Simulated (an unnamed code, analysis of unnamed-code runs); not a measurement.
# Migration in Li2O (Fm-3m): V_Li hop (2.3 Å), charge 0, part 4 of 4

Aim: the barrier of one jump in Li2O (Fm-3m) at charge 0: V_Li hop (2.3 Å). The model is a cell of 81 host atoms with 1 Li taken out; Li is the atom that moves.

unnamed code; plane-wave PAW DFT, PBEsol; nudged elastic band between two relaxed defect structures; PAW set soft_1.

So far: Set-up; Relaxation of the start point, charge 0; Relaxation of the end point, charge 0; Nudged elastic band, charge 0.

### 4. Nudged elastic band, charge 0 (continued)

The path, image by image:

| image | path (Å) | energy (eV) | Li25: x, y, z (Å) |
| --- | --- | --- | --- |
| 0 | 0.000 | 0.0000 | 10.068, 5.730, 5.719 |
| 1 | 0.342 | 0.0661 | 9.785, 5.748, 5.702 |
| 2 | 0.684 | 0.1896 | 9.475, 5.753, 5.696 |
| 3 | 1.029 | 0.2470 | 9.158, 5.738, 5.713 |
| 4 | 1.380 | 0.1879 | 8.834, 5.753, 5.696 |
| 5 | 1.726 | 0.0635 | 8.521, 5.743, 5.705 |
| 6 | 2.071 | 0.0001 | 8.235, 5.722, 5.726 |

Numbers from this step:

```
free energy                           : -25979.7400 eV
total moment                          : 1 μB
integral of the absolute spin density : 1.160 μB
spin contamination                    : 6.75e-4
barrier forward                       : 0.2470 eV
barrier backward                      : 0.2469 eV
end less start                        : 1.33e-4 eV
hop length                            : 1.833 Å
```

Track of the atom that was set to move:

| image | x (Å) | y (Å) | z (Å) | nearest neighbour | distance (Å) |
| --- | --- | --- | --- | --- | --- |
| 0 | 10.07 | 5.73 | 5.719 | O | 1.913 |
| 1 | 9.785 | 5.748 | 5.702 | O | 1.841 |
| 2 | 9.475 | 5.753 | 5.696 | O | 1.791 |
| 3 | 9.158 | 5.738 | 5.713 | O | 1.772 |
| 4 | 8.834 | 5.753 | 5.696 | O | 1.792 |
| 5 | 8.521 | 5.743 | 5.705 | O | 1.843 |
| 6 | 8.235 | 5.722 | 5.726 | O | 1.918 |

The band met its tolerance of 0.04 eV/Å after 5 iterations, with image 3 on top (the start counts as 0). Li25, which moves farthest between the ends, has 4 O at 1.91 to 2.13 Å nearest at the start and 2 O at 1.77 Å at the top.

### 5. Single point at the start point, PBEsol, denser k-mesh

Three single points on a mesh of more k-points (start, top, end) test the sampling. The start is shown; top and end are run alike.

This step: plane-wave PAW DFT, PBEsol; single point of a defect supercell on a structure of the PBEsol path; PAW set soft_1.

q0_M1.start.mesh/input.yaml reads:

```yaml
crystal:
  lattice:
    - [0.0, 6.86718926, 6.86718926]
    - [6.86718926, 0.0, 6.86718926]
    - [6.86718926, 6.86718926, 0.0]
  atoms:
    - { symbol: Li, position: [0.24741835, 0.25151451, 0.25057914] }
    - { symbol: Li, position: [0.08264673, 0.08331451, 0.08425292] }
[... 6 atom lines left out ...]
    - { symbol: O, position: [0.00112731, 3.778e-05, 0.66494748] }
[... 5 atom lines left out ...]
    - { symbol: Li, position: [0.25169584, 0.58593175, 0.9157824] }
    - { symbol: Li, position: [0.09859197, 0.43118563, 0.73527037] }
[... 4 atom lines left out ...]
    - { symbol: Li, position: [0.25199197, 0.91613623, 0.58524806] }
    - { symbol: Li, position: [0.10140192, 0.73143742, 0.43465686] }
[... 2 atom lines left out ...]
    - { symbol: Li, position: [0.10055234, 0.73227286, 0.73380526] }
    - { symbol: O, position: [-0.01517874, 0.67146677, 0.67203103] }
[... 16 atom lines left out ...]
    - { symbol: Li, position: [0.400998, 0.4323035, 0.73424491] }
[... 5 atom lines left out ...]
    - { symbol: Li, position: [0.40055592, 0.73225998, 0.43380883] }
[... 3 atom lines left out ...]
    - { symbol: O, position: [0.33869446, 0.67163881, 0.67196027] }
[... 15 atom lines left out ...]
    - { symbol: Li, position: [0.91346469, 0.58587752, 0.91596562] }
[... 5 atom lines left out ...]
    - { symbol: Li, position: [0.91399343, 0.91631892, 0.58492355] }
[... 4 atom lines left out ...]
    - { symbol: O, position: [0.66653058, 0.66701882, 0.66712314] }
basis:
  ecutwfc: 420
  xc_grid: 2
hamiltonian:
  xc: pbesol
  pseudopotentials: { kind: paw, paw: { folder: soft_1 }, xc_functional: pbe }
kpoints:
  mp_grid: { grid: [2, 2, 2], shift: [0.5, 0.5, 0.5] }
magnetization:
  spin_polarized: true
  initial_magnetization: 1
  spin_locking: { lock_magnetization: hard }
scf:
  occupations: { method: fixed }
  max_iter: 120
output:
  forces: true
  eigenvalues: true
checkpoint:
  write: "../q0_M1.start.mesh.run"
  compress: false
  write_wavefunctions: false
  write_every: 100000
```

Command:

```console
$ dft run input.yaml --threads 4 --pin off --max-ram 8478MiB --backend cpu --events-out ev --progress --plain --runs-dir out
```

Numbers of over 12 decimals in the logs are rounded to 6 here.

The log of the run:

```text
[...]
Warning: the atoms were moved onto the symmetric positions of the space group found under crystal.symmetry.tolerance 1.0e-5 (fractional; [...]
[...]
Crystal: 80 atoms, lattice volume = 647.690 Å³
Basis set: ecut = 420 eV, 12627 PW (Γ), exchange–correlation on 144×144×144 points (8 copies of the dense FFT grid, shifted against one another)
Bands: 241, of which v1, the nominal top of the filled ones, is band 161 counted from 1 (160 counted from 0)
Symmetry: 2 space group operations
[...]
k-points: 3 of 8 (time reversal used)
[...]
Starting moments: Σ|m| = 1 μB on 80 of 80 sites
[...]
SCF iter   1: F=—  HF=-25979.093445 eV  |F-HF|=—  |Δ(HF+E_count)|=         —  Δρ=2.64e-2 (↑2.37e-2 ↓2.64e-2)  dr2=1.09e1  dr2_m=3.72e-2  M=1.000 μB ∫|m|=1.005 μB  β_m=0.30  ethr=3.10e-3  ⟨swp⟩=4.0  Hψ=5162  notcnv=0  defer=452
[...]
atom   1  Li     0.00487957     0.03405203    -0.00221743
  atom   2  Li     0.00622101    -0.02359299     0.00222459
  [... 12 atoms left out ...]
  atom  15  Li     0.00255889     0.03258049    -0.00421251
  atom  16  Li     0.00268214    -0.01922526     0.00145489
  [... 5 atoms left out ...]
  atom  22  Li     0.00432667    -0.05562545     0.00432667
  [... 2 atoms left out ...]
  atom  25  Li     0.00054219    -0.02733753     0.00017823
  atom  26  O     -0.00458425     0.02795594     0.00713569
  [... 16 atoms left out ...]
  atom  43  Li    -0.00494020    -0.02341420    -0.00494020
  [... 5 atoms left out ...]
  atom  49  Li     0.00017823    -0.02733753     0.00054219
  [... 3 atoms left out ...]
  atom  53  O     -0.00897572     0.00002544    -0.00897572
  [... 15 atoms left out ...]
  atom  69  Li    -0.00884699     0.04316356     0.00226949
  [... 5 atoms left out ...]
  atom  75  Li     0.00069824     0.02204905     0.00440665
  [... 5 atoms left out ...]
  max |Σ_I F_I| component: 1.36e-6 eV/Å
--- Band table (eV; the first three rows and the last of 6) ---
[...]
[... further k-points left out ...]
[key lines of the parts left out:]
SCF converged after 15 iterations
Magnetization: 1.0000 μB (161.0000 up, 160.0000 down)
Free energy (F): -25980.257318 eV
Fermi energy:    2.814386 (↑ 2.753220, ↓ 2.814386) eV
```

Run time: 94 s. Hardware: 4 threads of Arm Neoverse V1, shared host; peak memory 3.3 GiB.

Numbers from this step:

| Quantity | Value |
| --- | --- |
| free energy | -25980.2573 eV |
| total moment | 1 μB |
| integral of the absolute spin density | 1.129 μB |
| spin contamination | 5.50e-4 |

### 6. Barrier from single points, PBEsol, denser k-mesh

Analysis of the runs above: barrier from PBEsol single points on the PBEsol path; PAW set soft_1.

It gives:

```yaml
barrier_forward: 0.2416 eV
barrier_backward: 0.2416 eV
end_less_start: -1.26e-5 eV
```

This gives 0.242 eV against the band's 0.247 eV (backward 0.242 against 0.247 eV). On the mesh filled and empty bands overlap under fixed occupations, so these points aren't ground states and the test is void.

### 7. Single point at the start point, LDA

Three single points with LDA show how much the barrier depends on that choice; lattice and path are kept. The start is shown; top and end are run alike.

This step: plane-wave PAW DFT, LDA; single point of a defect supercell on a structure of the PBEsol path; PAW set soft_1.

q0_M1.start.lda/input.yaml, as its differences from q0_M1.start.mesh/input.yaml of step 5:

```diff
@@ -35,6 +35,6 @@
 hamiltonian:
-  xc: pbesol
+  xc: lda
   pseudopotentials: { kind: paw, paw: { folder: soft_1 }, xc_functional: pbe }
 kpoints:
-  mp_grid: { grid: [2, 2, 2], shift: [0.5, 0.5, 0.5] }
+  mp_grid: { grid: [1, 1, 1], shift: [0.25, 0.25, 0.25] }
 magnetization:
@@ -50,3 +50,3 @@
 checkpoint:
-  write: "../q0_M1.start.mesh.run"
+  write: "../q0_M1.start.lda.run"
   compress: false
```

The log of the run:

```text
[...]
Crystal: 80 atoms, lattice volume = 647.690 Å³
Basis set: ecut = 420 eV, 12627 PW (Γ), exchange–correlation on 144×144×144 points (8 copies of the dense FFT grid, shifted against one another)
Bands: 241, of which v1, the nominal top of the filled ones, is band 161 counted from 1 (160 counted from 0)
Symmetry: 2 space group operations
[...]
k-points: 1
[...]
Starting moments: Σ|m| = 1 μB on 80 of 80 sites
[...]
SCF iter   1: F=—  HF=-25765.417456 eV  |F-HF|=—  |Δ(HF+E_count)|=         —  Δρ=2.56e-2 (↑2.29e-2 ↓2.56e-2)  dr2=1.08e1  dr2_m=5.08e-2  M=1.000 μB ∫|m|=1.009 μB  β_m=0.30  ethr=3.10e-3  ⟨swp⟩=4.0  Hψ=1674  notcnv=0  defer=150
[...]
--- Forces (eV/Å), atoms counted from 1 ---
  atom   1  Li     0.00264975    -0.00306119    -0.00151570
  atom   2  Li    -0.00122877     0.00114278     0.00018879
  [... 12 atoms left out ...]
  atom  15  Li    -0.00365914    -0.00536087     0.01115286
  atom  16  Li    -0.00111567     0.00102116     0.00367855
  [... 5 atoms left out ...]
  atom  22  Li    -0.00056350     0.00836584    -0.00056350
  [... 2 atoms left out ...]
  atom  25  Li    -0.00684946    -0.00003861    -0.00125230
  atom  26  O      0.03210448    -0.03152510    -0.03066851
  [... 16 atoms left out ...]
  atom  43  Li    -0.00161854    -0.00537839    -0.00161854
  [... 5 atoms left out ...]
  atom  49  Li    -0.00125230    -0.00003861    -0.00684946
  [... 3 atoms left out ...]
  atom  53  O      0.03097767     0.03192525     0.03097767
  [... 15 atoms left out ...]
  atom  69  Li    -0.00446528    -0.01108865     0.00515422
  [... 5 atoms left out ...]
  atom  75  Li    -0.00363533     0.00312334    -0.00922943
  [... 5 atoms left out ...]
  max |Σ_I F_I| component: 4.12e-6 eV/Å
--- Band table (eV) ---
[...]
[key lines of the parts left out:]
SCF converged after 16 iterations
Magnetization: 1.0000 μB (161.0000 up, 160.0000 down)
Free energy (F): -25765.682945 eV
Fermi energy:    2.570838 (↑ 2.535400, ↓ 2.570838) eV
```

Elapsed: 28 s, on 4 threads; peak memory 1.8 GiB.

Read from the output:

- free energy: -25765.6829 eV
- total moment: 1 μB
- integral of the absolute spin density: 1.136 μB
- spin contamination: 4.98e-4

### 8. Barrier from single points, LDA

Analysis of the runs above: barrier from LDA single points on the PBEsol path; PAW set soft_1.

It gives:

```yaml
barrier_forward: 0.2294 eV
barrier_backward: 0.2292 eV
end_less_start: 2.51e-4 eV
```

This gives 0.229 eV against the band's 0.247 eV.

### 9. Single point at the start point, r2SCAN

Three single points with a meta-GGA, at its higher cutoff of 500 eV, show what it does to the barrier on the path found. The start is shown; top and end are run alike.

This step: plane-wave PAW DFT, r2SCAN; single point of a defect supercell on a structure of the PBEsol path; PAW set soft_1.

q0_M1.start.r2scan/input.yaml, as its differences from q0_M1.start.lda/input.yaml of step 7:

```diff
@@ -32,7 +32,7 @@
 basis:
-  ecutwfc: 420
+  ecutwfc: 500
   xc_grid: 2
 hamiltonian:
-  xc: lda
-  pseudopotentials: { kind: paw, paw: { folder: soft_1 }, xc_functional: pbe }
+  xc: r2scan
+  pseudopotentials: { kind: paw, paw: { folder: soft_1 } }
 kpoints:
@@ -50,3 +50,3 @@
 checkpoint:
-  write: "../q0_M1.start.lda.run"
+  write: "../q0_M1.start.r2scan.run"
   compress: false
```

The log of the run:

```text
[...]
Warning: This run holds its total moment fixed (magnetization.spin_locking.lock_magnetization: hard) and mixes its density by anderson or broyden (scf.mixing.algorithm, typed or taken by auto). [...]
[...]
Crystal: 80 atoms, lattice volume = 647.690 Å³
Basis set: ecut = 500 eV, 16457 PW (Γ), exchange–correlation on 144×144×144 points (8 copies of the dense FFT grid, shifted against one another)
Bands: 241, of which v1, the nominal top of the filled ones, is band 161 counted from 1 (160 counted from 0)
Symmetry: 2 space group operations
[...]
k-points: 1
[...]
Starting moments: Σ|m| = 1 μB on 80 of 80 sites
[...]
--- Forces (eV/Å), atoms counted from 1 ---
  atom   1  Li     0.00218902     0.00431518     0.00415000
  atom   2  Li    -0.00346419    -0.00657127    -0.00474585
  [... 12 atoms left out ...]
  atom  15  Li     0.00387008     0.00289974    -0.00367753
  atom  16  Li    -0.00032748    -0.00525563    -0.03595975
  [... 5 atoms left out ...]
  atom  22  Li    -0.00425293    -0.03423484    -0.00425293
  [... 2 atoms left out ...]
  atom  25  Li     0.02911299     0.00073709    -0.00112865
  atom  26  O     -0.00533151     0.01041560     0.01143125
  [... 16 atoms left out ...]
  atom  43  Li     0.00240187     0.03005698     0.00240187
  [... 5 atoms left out ...]
  atom  49  Li    -0.00112865     0.00073709     0.02911299
  [... 3 atoms left out ...]
  atom  53  O     -0.00906956    -0.00879375    -0.00906956
  [... 15 atoms left out ...]
  atom  69  Li     0.00418328     0.00671742     0.00078097
  [... 5 atoms left out ...]
  atom  75  Li     0.00244314     0.00315422     0.00888133
  [... 5 atoms left out ...]
  max |Σ_I F_I| component: 3.78e-3 eV/Å
--- Band table (eV) ---
[...]
[key lines of the parts left out:]
SCF converged after 16 iterations
Magnetization: 1.0000 μB (161.0000 up, 160.0000 down)
Free energy (F): -26310.094170 eV
Fermi energy:    2.533590 (↑ 2.498687, ↓ 2.533590) eV
```

The job ended after 52 s (4 threads; peak memory 2.5 GiB).

This step gave:

| Property | Result |
| --- | --- |
| free energy | -26310.0942 eV |
| total moment | 1 μB |
| integral of the absolute spin density | 1.207 μB |
| spin contamination | 0.001281 |

### 10. Barrier from single points, r2SCAN

Analysis of the runs above: barrier from r2SCAN single points on the PBEsol path; PAW set soft_1.

It gives:

| Item | Value |
| --- | --- |
| barrier forward | 0.2729 eV |
| barrier backward | 0.2727 eV |
| end less start | 2.02e-4 eV |

This gives 0.273 eV against the band's 0.247 eV.

### 11. What came out

```
barrier forward                                   : 0.25 eV
barrier backward                                  : 0.25 eV
end less start                                    : 0.00 eV
hop length                                        : 1.83 Å
band iterations, as the log counts them           : 5
barrier from single points, PBEsol, denser k-mesh : 0.24 eV
barrier from single points, LDA                   : 0.23 eV
barrier from single points, r2SCAN                : 0.27 eV
```

In words: The top of the band lies 0.25 eV above the start and 0.25 eV above the end, which are alike in energy and neighbours. With an assumed prefactor of 1e13 per second it gives one hop a second along this one path at about 100 K; whether such hops link up through the crystal wasn't checked. At the top Li25 stands 1.77 Å from its nearest O, 0.14 Å closer than at the start. Across functionals on this path (PBEsol 0.247, LDA 0.229 and r2SCAN 0.273 eV) the forward values spread by 0.044 eV. The order of the top as a saddle was not checked for all atoms, so a bent path could be lower. Limits: one k-point off the zone centre stands for the whole zone; PBEsol makes the gap too small and tends to spread out bound carriers.

[Logs are printed without paths, hosts, clocks, repeated set-up lines and the standing remarks that a program may print on its own settings, such as how far it seeks lower states.]

[Hosts, paths, dates, database ids (printed as entryN), source tags and the programs' standing remarks are cut or masked in the printed files.]
